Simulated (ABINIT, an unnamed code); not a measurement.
# AlP: vibrational entropy S against temperature, fitted and tested on a withheld row

The database entry behind the starting cell differs from later determinations by our own check (0.1 to 0.3 % short, probably kX units), so it need not match the best structure at ambient conditions.

System: AlP, 1 Al and 1 P in the cell, space group F-43m. Cell as run: a = 3.837, b = 3.837, c = 3.837 Å, angles 60.0, 60.0, 60.0°, 2 atoms.

Method: DFT LDA, scalar-relativistic, plane waves, PseudoDojo norm-conserving pseudopotentials (ABINIT 10.8.3). Settings shared by all rows: cutoff 18 Ha, 8×8×8 k-mesh, nonlocal form Legendre, fixed occupations, 4×4×4 q-mesh, DOS mesh 14×14×14. Electron-phonon coupling alone, on the mass shell and without the expansion of the lattice, changes the 1.42 eV Kohn-Sham gap of AlP (F-43m) by -71 meV at 0 K and by -129 meV at 300 K, in the last sum; the other sums gave -63, -63 and -66 meV at 0 K. These are harmonic frequencies at zero temperature: anharmonic shifts and linewidths and thermal expansion are left out. The cutoff lies under the value recommended for these files.

Harmonic thermodynamic functions per atom, summed over the density of states scaled to three modes an atom; melting is ignored.

Computed values, one withheld:

```tsv
temperature (K)	vibrational entropy S (J/mol-atom/K)
0	0.00
50	1.11
100	4.85
200	13.52
300	21.12
400	27.29
500	32.37
600	?
700	40.32
800	43.54
900	46.41
1000	48.98
```

Choose a law, fit it, and give the withheld vibrational entropy S (temperature = 600 K).

**Law.** At high temperature the harmonic entropy is S = 3R [ln(T/θ₀) + 1] + b/T², with kθ₀ the geometric mean of ħω, so S − 3R ln T is a straight line in 1/T² (3R = 24.943 J/(mol K), T in K). Only rows from 300 K up are used. In symbols, S − 3R ln T = c0 + c1 (10⁴/T²), with vibrational entropy S in J/mol-atom/K.

**Fit.** Least squares on 7 rows: the means are 0.0388556 for 10⁴/T² and -122.689 for S − 3R ln T; the sums about the means are Sxx = 0.00819644 and Sxy = 0.17638. So c1 = Sxy/Sxx = 21.5191 and c0 = -122.689 − c1 × 0.0388556 = -123.525.

```tsv
temperature (K)	10⁴/T²	S − 3R ln T	computed	fit	computed − fit
300	0.11111	-121.1517	21.12	21.138	-0.018
400	0.0625	-122.1575	27.29	27.267	0.023
500	0.04	-122.6435	32.37	32.349	0.021
700	0.020408	-123.0862	40.32	40.320	0.000
800	0.015625	-123.1969	43.54	43.548	-0.008
900	0.012346	-123.2649	46.41	46.416	-0.006
1000	0.01	-123.3229	48.98	48.993	-0.013
```

The intercept is 3R (1 − ln θ₀), so θ₀ = exp(1 − c0/3R) = 385 K, or 267 cm⁻¹.

**Prediction.** At temperature = 600 K, 10⁴/T² = 0.027778, the fit gives S − 3R ln T = -122.9272, so the law predicts 36.634 J/mol-atom/K. The computed value is 36.65 J/mol-atom/K, 0.016 above the prediction (under 0.1 % of it). The row lies between fitted rows, so this is an interpolation.

Measured cost of this study's runs, whether or not they are used above (ABINIT, LDA, AlP, 2 atoms, k-mesh 8×8×8, cutoff 18 Ha), on shared hosts:

| run | q-mesh | hardware | wall time |
| --- | --- | --- | --- |
| single point | – | 2 MPI ranks of Arm Neoverse N1 | 6.9 s |
| phonons by linear response | 4×4×4 | 2 MPI ranks of Arm Neoverse N1 | 31 min |
| phonon density of states | 4×4×4 | 1 thread of Arm Neoverse N1 | 3.3 s |

Each time is that of one step. Some steps read the files of earlier runs, which need not all be listed here.

[Host names and launcher messages were left out of these logs when they were recorded.]

[Logs are printed without paths, hosts, clocks, repeated set-up lines and the standing remarks that a program may print on its own settings, such as how far it seeks lower states.]

[Hosts, paths, dates, database ids (printed as entryN), source tags and the programs' standing remarks are cut or masked in the printed files.]
